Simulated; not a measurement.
Entries from a set of simulations; values are calculated unless marked as measured.

### Liquid aqueous ZnCl2 at 298 K (333 atoms): cheaper and dearer calculations compared

The cell holds 333 atoms: 109 O, 218 H, 2 Zn and 4 Cl. Cell: a = 14.933 Å, b = 14.933 Å, c = 14.933 Å, α = 90.0°, β = 90.0°, γ = 90.0°. 109 H2O, 2 Zn2+, 4 Cl- placed at random, at 1.11 g/cm^3; overlaps pushed apart, then 10 ps at 398 K with divalent ions of Li, Roberts, Chakravorty and Merz (J. Chem. Theory Comput. 9, 2733 (2013)); Joung-Cheatham ions (J. Phys. Chem. B 112, 9020 (2008)); SPC/E water (Berendsen, Grigera and Straatsma, J. Phys. Chem. 91, 6269 (1987)). Snapshot after 20 ps at 298 K and fixed volume.

* method: Kohn-Sham DFT, PBE, PAW (set soft_2), plane waves (and 4 further levels or steps)
* program: unnamed code
* settings of one run: cutoff 420 eV, 1×1×1 k-mesh, fixed occupations, threads 16, repeats 1×1×1, PAW set soft 2
* cost: 9 runs, 35 min in all on 16 threads of Arm Neoverse V1, shared host (the runs of this entry)
* notes: One k-point samples the zone, so gaps and level spacings can miss the band edges. The program’s warnings: xc potential rough in thin density. At 333 atoms the run with support functions low takes roughly 1.9 times the time of plane waves (whose run also made extra analyses, so the like-for-like ratio is larger), in 13 SCF cycles against 9. The highest filled and lowest empty levels differ by 3.55 eV (at Γ alone); a semilocal functional tends to put such gaps too low. In a disordered cell it changes from sample to sample and from frame to frame. The pressure of a single frame lacks the kinetic term. Only the Γ point is sampled in the main run, in a cell whose shortest periodic width is 15 Å.
* free energy per atom: -229.1756 eV/atom
* pressure: -1.162 GPa
* r.m.s. force component: 0.578 eV/Å
* spacing of highest filled and lowest empty level: 3.552 eV
* wall time of the 9 DFT runs: 35 min

Tightening the reference moves its forces by 1.0 % with a cutoff of 500 eV and 0.027 % with the k-mesh 2×2×2, so it isn't converged in the basis. Of the other numerical variants, support functions low (2.2 %) lies over 1 %. Among the changes of functional, dispersion, potentials or spin set against this reference that can be judged, functional PBE0 moves the forces most, by 352 meV/Å r.m.s. (61 %). Left aside here: spin polarised (0.009 meV/Å).

[Hosts, paths, dates, database ids (printed as entryN), source tags and the programs' standing remarks are cut or masked in the printed files.]
